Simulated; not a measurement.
# NbC (Niobocarbide, Fm-3m): cost and accuracy of phonon frequencies, part 2 of 2

Which level is worth its cost for the vibrations of NbC (Niobocarbide, Fm-3m)?

DFT PBEsol, scalar-relativistic, plane waves, PAW; PAW set soft_1 (the session's first sound run).

So far, highest optical mode at the zone centre (no LO-TO term) (cm⁻¹): step 4 (phonons at this level, level PBEsol, PAW; PAW set soft 1) 545; step 6 (LDA, PAW; PAW set soft_1, cell volume -1.5 %) 555.

## 7. Relaxation at the next level, level PBE, PAW; PAW set soft 1 (continued)

Relaxation path:

| step | energy less that of the first step (eV) | largest force component (eV/Å) | pressure (GPa) | volume (Å³) |
| --- | --- | --- | --- | --- |
| 1 | 0.0000 | 0.0000 | 7.46 | 22.03 |
| 2 | -0.0087 | 0.0000 | -3.21 | 22.80 |
| 3 | -0.0114 | 0.0000 | -0.12 | 22.56 |
| 4 | -0.0115 | 0.0000 | 0.00 | 22.55 |
| 5* | -0.0120 | 0.0000 | 0.03 | 22.55 |
| 6 | -0.0120 | 0.0000 | 0.00 | 22.55 |
| 7* | -0.0120 | 0.0000 | 0.00 | 22.55 |

Relaxation steps marked * repeat the geometry before them on a plane-wave basis chosen anew for their cell, so energy and pressure can jump there.

Forces are held to the 48 operations that the run works with; a distortion that breaks them can't arise in this run.

```csv
"conventional cell, symmetrised",before,after,change
a (Å),4.450,4.485,+0.8 %
b (Å),4.450,4.485,+0.8 %
c (Å),4.450,4.485,+0.8 %
volume (Å³/atom),11.01,11.28,+2.4 %
```

Final coordinates:

```
Nb C
1.0
     0.00000    2.24247    2.24247
     2.24247    0.00000    2.24247
     2.24247    2.24247    0.00000
Nb C
1 1
Direct
  0.00000 0.00000 0.00000
  0.50000 0.50000 0.50000
```

The volume is 11.28 Å³/atom, +2.4 % against the base level.

## 8. Phonons at this level, level PBE, PAW; PAW set soft 1

input.yaml

```yaml
crystal:
  lattice:
    - [0.0, 2.2424685625, 2.2424685625]
    - [2.2424685625, 0.0, 2.2424685625]
    - [2.2424685625, 2.2424685625, 0.0]
  atoms:
    - { symbol: Nb, position: [0.0, 0.0, 0.0] }
    - { symbol: C, position: [0.5, 0.5, 0.5] }
kpoints:
  mp_grid: { grid: [16, 16, 16] }
hamiltonian:
  xc: pbe
  pseudopotentials: { kind: paw, paw: { folder: soft_1 } }
scf:
  occupations: { method: methfessel_paxton, width: 0.2 }
output:
  eigenvalues: true
phonons:
  method: dfpt
```

Command:

```
$ dft run input.yaml --threads 4 --pin off --max-ram 16384MiB --backend cpu --events-out ev --progress --plain --runs-dir out
```

Elapsed: 9.5 s, on 4 threads of Arm Neoverse V1, shared host; peak memory 0.6 GiB; 35 s of CPU time.

The highest optical mode at the zone centre (no LO-TO term) is 520.5 cm⁻¹, -24.6 cm⁻¹ against the base run, at a volume +2.4 % from the base.

## 9. Relaxation at the next level, level PBE+D3(BJ), PAW; PAW set soft 1, dispersion d3bj

PBE is the common GGA; it tends to give cells a little large. A dispersion correction is added, which pulls weakly bound parts together and so changes the cell and the soft modes. The cell is relaxed at this level first, starting from the base cell; the level goes from PBEsol, PAW; PAW set soft_1 to PBE+D3(BJ), PAW; PAW set soft_1. More than one thing changes, so a shift can't be laid on one alone.

This step: DFT PBE+D3(BJ), scalar-relativistic, plane waves, PAW; PAW set soft_1.

input.yaml

```yaml
crystal:
  lattice:
    - [0.0, 2.2248820647, 2.2248820647]
    - [2.2248820647, 0.0, 2.2248820647]
    - [2.2248820647, 2.2248820647, 0.0]
  atoms:
    - { symbol: Nb, position: [0.0, 0.0, 0.0] }
    - { symbol: C, position: [0.5, 0.5, 0.5] }
kpoints:
  mp_grid: { grid: [16, 16, 16] }
hamiltonian:
  xc: pbe
  dispersion: d3bj
  pseudopotentials: { kind: paw, paw: { folder: soft_1 } }
scf:
  occupations: { method: methfessel_paxton, width: 0.2 }
output:
  forces: true
  stress: true
  eigenvalues: true
relax:
  adjacent_minimum: "off"
  f_tol: 0.001
  max_steps: 60
  cell: { stress_tol: 0.01 }
```

Wall time 3.7 s (4 threads); peak memory 0.35 GiB.

Little changed from the start: no atom moved by 0.005 Å and no cell edge by 0.1 %.

The volume is 11.01 Å³/atom, -0.0 % against the base level.

## 10. Phonons at this level, level PBE+D3(BJ), PAW; PAW set soft 1, dispersion d3bj

input.yaml, the sections that differ from step 9:

```yaml
crystal:
  lattice:
    - [0.0, 2.2247819683, 2.2247819683]
    - [2.2247819683, 0.0, 2.2247819683]
    - [2.2247819683, 2.2247819683, 0.0]
  atoms:
    - { symbol: Nb, position: [0.0, 0.0, 0.0] }
    - { symbol: C, position: [0.5, 0.5, 0.5] }
output:
  eigenvalues: true
phonons:
  method: dfpt
# kpoints, hamiltonian, scf: as in step 9
# relax: removed
```

It took 9.4 s on 4 threads; peak memory 0.59 GiB.

The highest optical mode at the zone centre (no LO-TO term) is 545.6 cm⁻¹, +0.5 cm⁻¹ against the base run, at a volume -0.0 % from the base.

## 11. Side by side

Times are for 4 threads of Arm Neoverse V1, shared host. The runs compared:

```
no.                            level  highest optical mode at the zone centre (no LO-TO term) (cm⁻¹)  volume per atom (Å³)   time  memory (GiB)
  1      PBEsol, PAW; PAW set soft_1                                                           545.1                 11.01  9.4 s          0.59
  2         LDA, PAW; PAW set soft_1                                                           554.5                 10.84  9.3 s          0.58
  3         PBE, PAW; PAW set soft_1                                                           520.5                 11.28  9.5 s          0.60
  4  PBE+D3(BJ), PAW; PAW set soft_1                                                           545.6                 11.01  9.4 s          0.59
```

## 12. The ladder

All rungs together, with their cost.

Cost is the CPU time of the rung's last relaxation and its phonon run. Ladder, by row:

| level | volume (Å³/atom) | gap on mesh (eV) | highest optical mode at Γ (cm⁻¹) | lowest solved mode, acoustic zeros apart (cm⁻¹) | highest frequency (cm⁻¹) | zero-point energy (eV/cell) | mean ε∞ | core-minutes |
| --- | --- | --- | --- | --- | --- | --- | --- | --- |
| PBEsol, PAW; PAW set soft_1 | 11.01 | 0 | 545.1 | 545.1 | – | – | – | 0.8 |
| LDA, PAW; PAW set soft_1 | 10.85 | 0 | 554.5 | 554.5 | – | – | – | 0.9 |
| PBE, PAW; PAW set soft_1 | 11.28 | 0 | 520.5 | 520.5 | – | – | – | 1 |
| PBE+D3(BJ), PAW; PAW set soft_1 | 11.01 | 0 | 545.6 | 545.6 | – | – | – | 0.8 |

## 13. Results

```yaml
highest_optical_mode_at_the_zone_centre_no_lo_to_term_pbesol_paw_paw_set_soft_1: 545 cm⁻¹
highest_optical_mode_at_the_zone_centre_no_lo_to_term_lda_paw_paw_set_soft_1: 555 cm⁻¹
highest_optical_mode_at_the_zone_centre_no_lo_to_term_pbe_paw_paw_set_soft_1: 520 cm⁻¹
highest_optical_mode_at_the_zone_centre_no_lo_to_term_pbe_d3_bj_paw_paw_set_soft_1: 546 cm⁻¹
```

In words: Across the rungs the highest optical mode at the zone centre (no LO-TO term) spans 520 cm⁻¹ (PBE, PAW; PAW set soft_1) to 555 cm⁻¹ (LDA, PAW; PAW set soft_1), a spread of 6.2 % of the base value, while the cell spans 10.84 (LDA, PAW; PAW set soft_1) to 11.28 Å³/atom (PBE, PAW; PAW set soft_1). Rung by rung, a larger cell goes with a softer mode, which suggests that volume drives much of the spread. The phonon runs cost from 34 s (LDA, PAW; PAW set soft_1) to 35 s (PBE, PAW; PAW set soft_1) of CPU time. With no gap, or one that is small against the smearing, the frequencies hang on the k mesh and the smearing, most of all near Kohn anomalies. The phonon runs are without spin polarisation, although the cell has an odd electron count. The PAW files were made for PBE and serve the other functionals too. In the phonons the program treats the change of the C6 weights of the dispersion term with coordination only in part. These are harmonic frequencies at zero temperature: anharmonic shifts, linewidths and thermal expansion are left out.

[Logs are printed without paths, hosts, clocks, repeated set-up lines and the standing remarks that a program may print on its own settings, such as how far it seeks lower states.]

[Hosts, paths, dates, database ids (printed as entryN), source tags and the programs' standing remarks are cut or masked in the printed files.]
